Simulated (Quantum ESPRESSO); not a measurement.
# Simulated XPS, UPS and emission spectra of HgS, part 9 of 15

What would valence photoemission of HgS look like, and what sets its shape?

Quantum ESPRESSO 7.5; DFT, PBE, plane waves, ultrasoft GBRV pseudopotentials, scalar-relativistic (the session's first sound run).

So far. Step 5 (The base run: bands): The path shows an indirect gap of 1.43 eV (valence top between Γ and A, conduction bottom at Γ). The least direct gap is 1.46 eV. Step 6 (With spin–orbit coupling: self-consistent run): The run ends at a pressure of 3.59 GPa, with forces up to 0.23 eV/Å.

### Step 10. With LDA: self-consistent run

This step: DFT, LDA, plane waves, ultrasoft GBRV pseudopotentials, scalar-relativistic (Quantum ESPRESSO 7.5).

The run is repeated with LDA on the same cell, to see how much the levels hang on the functional.

The input, scf.in:

```
&control
  calculation = 'scf'
  prefix = 'pes'
  outdir = './tmp'
  pseudo_dir = './pp'
  tprnfor = .true.
  tstress = .true.
/
&system
  ibrav = 0
  nat = 6
  ntyp = 2
  ecutwfc = 40.0
  ecutrho = 200.0
  occupations = 'smearing'
  nbnd = 43
  smearing = 'fd'
  degauss = 0.00147
/
&electrons
  conv_thr = 3.6e-08
  mixing_beta = 0.5
  electron_maxstep = 120
/
ATOMIC_SPECIES
Hg 200.5920 hg_lda_v1.uspp.F.UPF
S 32.0600 s_lda_v1.4.uspp.F.UPF
CELL_PARAMETERS angstrom
 4.145000000 0.000000000 0.000000000
 -2.072500000 3.589675299 0.000000000
 0.000000000 0.000000000 9.496000000
ATOMIC_POSITIONS crystal
Hg 0.280200000 0.280200000 0.000000000
Hg 0.000000000 0.719800000 0.333333333
Hg 0.719800000 0.000000000 0.666666667
S 0.511100000 0.511100000 0.500000000
S 0.000000000 0.488900000 0.833333333
S 0.488900000 0.000000000 0.166666667
K_POINTS automatic
6 6 4 0 0 0
```

The run is started by

```console
OMP_NUM_THREADS=1 mpirun -n 4 pw.x -nk 4 -in scf.in > scf.out
```

Output:

```text
[banner, memory and clock lines left out]
Program PWSCF v.7.5 starts

          URL

     Message from routine setup:
     using ibrav=0 with symmetry is DISCOURAGED, use correct ibrav instead

     G-vector sticks info

     bravais-lattice index     =            0
     lattice parameter (alat)  =       7.8329  a.u.
     unit-cell volume          =     953.4919 (a.u.)^3
     number of atoms/cell      =            6
     number of atomic types    =            2
     number of electrons       =        54.00
     number of Kohn-Sham states=           43
     kinetic-energy cutoff     =      40.0000  Ry
     charge density cutoff     =     200.0000  Ry
     scf convergence threshold =      3.6E-08
     mixing beta               =       0.5000
     number of iterations used =            8  plain     mixing
     Exchange-correlation=  SLA  PZ   NOGX NOGC
                           (   1   1   0   0   0   0   0)

     celldm(1)=   7.832915  celldm(2)=   0.000000  celldm(3)=   0.000000
     celldm(4)=   0.000000  celldm(5)=   0.000000  celldm(6)=   0.000000

     crystal axes: (cart. coord. in units of alat)
               a(1) = (   1.000000   0.000000   0.000000 )
               a(2) = (  -0.500000   0.866025   0.000000 )
               a(3) = (   0.000000   0.000000   2.290953 )

     reciprocal axes: (cart. coord. in units 2 pi/alat)
               b(1) = (  1.000000  0.577350 -0.000000 )
               b(2) = (  0.000000  1.154701  0.000000 )
               b(3) = (  0.000000 -0.000000  0.436500 )

     PseudoPot. # 1 for Hg read from file:
     ./pp/hg_lda_v1.uspp.F.UPF
     Pseudo is Ultrasoft + core correction, Zval = 12.0
     Generated by new atomic code, or converted to UPF format
     Using radial grid of  985 points,  6 beta functions with:
                l(1) =   0
                l(2) =   0
                l(3) =   1
                l(4) =   1
                l(5) =   2
                l(6) =   2
     Q(r) pseudized with  8 coefficients,  rinner =    2.000   2.000   2.000
                                                       2.000   2.000

     PseudoPot. # 2 for S  read from file:
     ./pp/s_lda_v1.4.uspp.F.UPF
     Pseudo is Ultrasoft + core correction, Zval =  6.0
     Generated by new atomic code, or converted to UPF format
     Using radial grid of  907 points,  6 beta functions with:
                l(1) =   0
                l(2) =   0
                l(3) =   1
                l(4) =   1
                l(5) =   2
                l(6) =   2
     Q(r) pseudized with  8 coefficients,  rinner =    1.300   1.300   1.300
                                                       1.300   1.300

     atomic species   valence    mass     pseudopotential
     Hg               12.00   200.59200     Hg( 1.00)
     S                 6.00    32.06000     S ( 1.00)

      6 Sym. Ops. (no inversion) found ( 4 have fractional translation)

   Cartesian axes

     site n.     atom                  positions (alat units)
         1        Hg     tau(   1) = (   0.1401000   0.2426603   0.0000000  )
         2        Hg     tau(   2) = (  -0.3599000   0.6233651   0.7636510  )
         3        Hg     tau(   3) = (   0.7198000   0.0000000   1.5273020  )
         4        S      tau(   4) = (   0.2555500   0.4426256   1.1454765  )
         5        S      tau(   5) = (  -0.2444500   0.4233998   1.9091275  )
         6        S      tau(   6) = (   0.4889000   0.0000000   0.3818255  )

     number of k points=    24  Fermi-Dirac smearing, width (Ry)=  0.0015
                       cart. coord. in units 2pi/alat
        k(    1) = (   0.0000000   0.0000000   0.0000000), wk =   0.0138889
        k(    2) = (   0.0000000   0.0000000   0.1091249), wk =   0.0277778
        k(    3) = (   0.0000000   0.0000000  -0.2182498), wk =   0.0138889
        k(    4) = (   0.0000000   0.1924501   0.0000000), wk =   0.0833333
        k(    5) = (   0.0000000   0.1924501   0.1091249), wk =   0.0833333
        k(    6) = (   0.0000000   0.1924501  -0.2182498), wk =   0.0833333
        k(    7) = (   0.0000000   0.3849002   0.0000000), wk =   0.0833333
        k(    8) = (   0.0000000   0.3849002   0.1091249), wk =   0.0833333
        k(    9) = (   0.0000000   0.3849002  -0.2182498), wk =   0.0833333
        k(   10) = (   0.0000000  -0.5773503   0.0000000), wk =   0.0416667
        k(   11) = (   0.0000000  -0.5773503   0.1091249), wk =   0.0833333
        k(   12) = (   0.0000000  -0.5773503  -0.2182498), wk =   0.0416667
        k(   13) = (   0.1666667   0.2886751   0.0000000), wk =   0.0833333
        k(   14) = (   0.1666667   0.2886751   0.1091249), wk =   0.1666667
        k(   15) = (   0.1666667   0.2886751  -0.2182498), wk =   0.0833333
        k(   16) = (   0.1666667   0.4811252   0.0000000), wk =   0.1666667
        k(   17) = (   0.1666667   0.4811252   0.1091249), wk =   0.1666667
        k(   18) = (   0.1666667   0.4811252  -0.2182498), wk =   0.1666667
        k(   19) = (   0.3333333   0.5773503   0.0000000), wk =   0.0277778
        k(   20) = (   0.3333333   0.5773503   0.1091249), wk =   0.0555556
        k(   21) = (   0.3333333   0.5773503  -0.2182498), wk =   0.0277778
        k(   22) = (   0.0000000   0.1924501  -0.1091249), wk =   0.0833333
        k(   23) = (   0.0000000   0.3849002  -0.1091249), wk =   0.0833333
        k(   24) = (  -0.1666667   0.4811252  -0.1091249), wk =   0.1666667

     Dense  grid:    45615 G-vectors     FFT dimensions: (  36,  36,  81)

     Smooth grid:    32641 G-vectors     FFT dimensions: (  32,  32,  75)

     Initial potential from superposition of free atoms

     starting charge      53.9998, renormalised to      54.0000
     Starting wfcs are   39 randomized atomic wfcs +    4 random wfcs

     per-process dynamical memory:    66.5 Mb

     Self-consistent Calculation

     iteration #  1     ecut=    40.00 Ry     beta= 0.50
     Davidson diagonalization with overlap
     ethr =  1.00E-02,  avg # of iterations =  5.7

     Threshold (ethr) on eigenvalues was too large:
     Diagonalizing with lowered threshold

     Davidson diagonalization with overlap
     ethr =  7.08E-04,  avg # of iterations =  1.7

     total energy              =    -394.76218759 Ry
     estimated scf accuracy    <       0.36519915 Ry

     iteration #  2     ecut=    40.00 Ry     beta= 0.50
     Davidson diagonalization with overlap
     ethr =  6.76E-04,  avg # of iterations =  3.0

     total energy              =    -394.86195969 Ry
     estimated scf accuracy    <       0.09063157 Ry

     iteration #  3     ecut=    40.00 Ry     beta= 0.50
     Davidson diagonalization with overlap
     ethr =  1.68E-04,  avg # of iterations =  5.2

     total energy              =    -394.87857307 Ry
     estimated scf accuracy    <       0.00400087 Ry

     iteration #  4     ecut=    40.00 Ry     beta= 0.50
     Davidson diagonalization with overlap
     c_bands:  1 eigenvalues not converged
     ethr =  7.41E-06,  avg # of iterations = 12.2

     total energy              =    -394.87907345 Ry
     estimated scf accuracy    <       0.00037077 Ry

     iteration #  5     ecut=    40.00 Ry     beta= 0.50
     Davidson diagonalization with overlap
     ethr =  6.87E-07,  avg # of iterations =  4.8

     total energy              =    -394.87914014 Ry
     estimated scf accuracy    <       0.00000908 Ry

     iteration #  6     ecut=    40.00 Ry     beta= 0.50
     Davidson diagonalization with overlap
     ethr =  1.68E-08,  avg # of iterations =  4.9

     total energy              =    -394.87915255 Ry
     estimated scf accuracy    <       0.00000075 Ry

     iteration #  7     ecut=    40.00 Ry     beta= 0.50
     Davidson diagonalization with overlap
     ethr =  1.39E-09,  avg # of iterations =  2.6

     End of self-consistent calculation

          k = 0.0000 0.0000 0.0000 (  4075 PWs)   bands (ev):

    -6.4557  -5.4745  -5.4745  -0.4602  -0.4602   0.0095   0.0523   0.0523
     0.3793   0.4917   0.5825   0.5825   0.8700   0.8700   0.9750   0.9750
     1.0308   1.0472   2.6378   2.6378   4.9833   5.3829   5.4483   5.4483
     6.5664   6.8847   6.8847   8.2216  10.0799  10.0799  11.6284  11.6284
    12.3856  13.3496  13.3496  14.2836  15.3189  16.0916  16.0916  16.5907
    16.5908  16.9356  17.2580

          k = 0.0000 0.0000 0.1091 (  4062 PWs)   bands (ev):

    -6.3842  -5.8564  -5.1317  -0.8844  -0.1761  -0.0325   0.1143   0.1695
     0.4153   0.4717   0.4947   0.6196   0.8787   0.8877   0.9331   0.9947
     1.0230   1.0626   2.5496   2.9407   4.3759   5.4608   5.4862   5.5786
     6.7117   6.8316   6.9211   8.4700   9.7990   9.8393  11.5533  12.2863
    12.4474  12.9168  13.9314  14.1644  15.3002  15.6059  15.9573  15.9907
    16.3222  16.8484  17.2227

          k = 0.0000 0.0000-0.2182 (  4020 PWs)   bands (ev):

    -6.1766  -6.1766  -4.9852  -1.0765  -0.1011  -0.1011   0.1857   0.3621
     0.3621   0.3853   0.5660   0.5660   0.8902   0.9113   0.9393   0.9393
     1.0568   1.0568   2.5376   3.5570   3.5570   5.4755   5.5668   5.5668
     6.8078   6.8814   6.8814   9.1120   9.1120   9.6784  11.5829  12.6255
    12.6255  13.3699  13.3699  14.3006  15.3262  15.3262  15.7473  15.8015
    15.8016  16.9548  17.1093

          k = 0.0000 0.1925 0.0000 (  4059 PWs)   bands (ev):

    -6.3237  -5.4574  -5.4172  -0.5153  -0.4801   0.0406   0.1302   0.2336
[...]
16.5512  17.3291  17.5298

          k = 0.0000 0.1925 0.1091 (  4066 PWs)   bands (ev):

[...]
16.8878  16.9815  17.2403

          k = 0.0000 0.1925-0.2182 (  4062 PWs)   bands (ev):

[...]
16.6517  17.2188  17.4437

          k = 0.0000 0.3849 0.0000 (  4054 PWs)   bands (ev):

[...]
17.4862  17.6416  18.2653

          k = 0.0000 0.3849 0.1091 (  4070 PWs)   bands (ev):

[...]
17.1695  17.6972  18.0737

          k = 0.0000 0.3849-0.2182 (  4088 PWs)   bands (ev):

[...]
17.3416  17.5351  18.0745

          k = 0.0000-0.5774 0.0000 (  4098 PWs)   bands (ev):

[...]
17.9468  18.0938  19.0858

          k = 0.0000-0.5774 0.1091 (  4070 PWs)   bands (ev):

[...]
17.7440  18.2322  19.0030

          k = 0.0000-0.5774-0.2182 (  4084 PWs)   bands (ev):

[...]
17.6470  17.9741  19.0810

          k = 0.1667 0.2887 0.0000 (  4060 PWs)   bands (ev):

[...]
17.2321  17.5611  18.0708

          k = 0.1667 0.2887 0.1091 (  4077 PWs)   bands (ev):

[...]
16.9582  17.4918  18.1959

          k = 0.1667 0.2887-0.2182 (  4076 PWs)   bands (ev):

[...]
17.0093  17.7123  18.1540

          k = 0.1667 0.4811 0.0000 (  4079 PWs)   bands (ev):

[...]
17.5859  17.9077  18.6133

          k = 0.1667 0.4811 0.1091 (  4081 PWs)   bands (ev):

[...]
17.5506  18.0153  18.9632

          k = 0.1667 0.4811-0.2182 (  4086 PWs)   bands (ev):

[...]
17.6453  18.1175  18.9298

          k = 0.3333 0.5774 0.0000 (  4122 PWs)   bands (ev):

[...]
17.8219  17.8226  18.4244

          k = 0.3333 0.5774 0.1091 (  4089 PWs)   bands (ev):

[...]
17.5744  18.2595  18.5365

          k = 0.3333 0.5774-0.2182 (  4080 PWs)   bands (ev):

[...]
17.2229  18.8258  18.8918

          k = 0.0000 0.1925-0.1091 (  4066 PWs)   bands (ev):

[...]
16.4414  17.2023  17.5091

          k = 0.0000 0.3849-0.1091 (  4070 PWs)   bands (ev):

[...]
1.0902   1.1382   2.4505   2.8004   3.5657   4.1750   4.7495   5.1055
     5.5343   6.1544   6.4272   9.3422   9.7933  10.0455  10.4676  12.0909
    12.5621  13.2425  13.6906  13.9319  14.6829  15.2800  16.5736  16.7696
    17.0767  17.8021  18.3269

          k =-0.1667 0.4811-0.1091 (  4081 PWs)   bands (ev):

    -5.8218  -5.5400  -5.1653  -0.7731  -0.1182   0.1256   0.1841   0.3226
     0.4287   0.6003   0.7462   0.8046   0.9151   0.9754   1.0032   1.0800
     1.1089   1.2760   2.4225   2.7764   3.1453   3.9936   4.4258   4.9081
     5.1844   5.8399   6.2100   9.2140   9.6973  10.3755  10.9157  11.8384
    12.2135  12.9130  13.7841  14.2707  14.8767  15.5022  16.8417  17.4755
    17.5189  18.0367  18.7841

     the Fermi energy is     7.5310 ev

!    total energy              =    -394.87915275 Ry
     estimated scf accuracy    <       0.00000002 Ry
     smearing contrib. (-TS)   =      -0.00000000 Ry
     internal energy E=F+TS    =    -394.87915275 Ry

     The total energy is F=E-TS. E is the sum of the following terms:
     one-electron contribution =     -58.52518923 Ry
     hartree contribution      =      70.59646174 Ry
     xc contribution           =    -141.02875813 Ry
     ewald contribution        =    -265.92166713 Ry

     convergence has been achieved in   7 iterations

     Forces acting on atoms (cartesian axes, Ry/au):

     atom    1 type  1   force =    -0.00062821   -0.00108809    0.00000000
     atom    2 type  1   force =    -0.00062821    0.00108809    0.00000000
     atom    3 type  1   force =     0.00125642   -0.00000000    0.00000000
     atom    4 type  2   force =    -0.00143112   -0.00247878   -0.00000000
     atom    5 type  2   force =    -0.00143112    0.00247878   -0.00000000
     atom    6 type  2   force =     0.00286225   -0.00000000    0.00000000

     Total force =     0.005414     Total SCF correction =     0.000072

     Computing stress (Cartesian axis) and pressure

          total   stress  (Ry/bohr**3)                   (kbar)     P=      -15.82
  -0.00009888  -0.00000000   0.00000000          -14.55       -0.00        0.00
   0.00000000  -0.00009888   0.00000000            0.00      -14.55        0.00
   0.00000000   0.00000000  -0.00012483            0.00        0.00      -18.36

     XML data file, charge density, pseudopotentials, collected wavefunctions

                                        0.00s GPU  (     282 calls)
```

Run time: 16 s. Hardware: 4 MPI ranks of Arm Neoverse V2, shared host; 65 s of CPU time.

Numbers from this step:

- free energy: -5372.6046 eV
- Fermi energy: 7.531 eV
- pressure: -1.582 GPa
- gap on the k-mesh: 1.300 eV

At this level the gap is 1.30 eV on the k-mesh of the self-consistent run, which can miss the band edges.

(Part 9 of 15 ends here.)

[Logs are printed without paths, hosts, clocks, repeated set-up lines and the standing remarks that a program may print on its own settings, such as how far it seeks lower states.]

[Hosts, paths, dates, database ids (printed as entryN), source tags and the programs' standing remarks are cut or masked in the printed files.]

[Maps of the electrostatic potential energy from the unnamed code leave out the sawtooth potential of an applied field or a dipole correction, so their vacuum need not be flat; work functions include it.]

[Peak lists hold at most the 14 tallest peaks of each spectrum; further lines can be left out.]
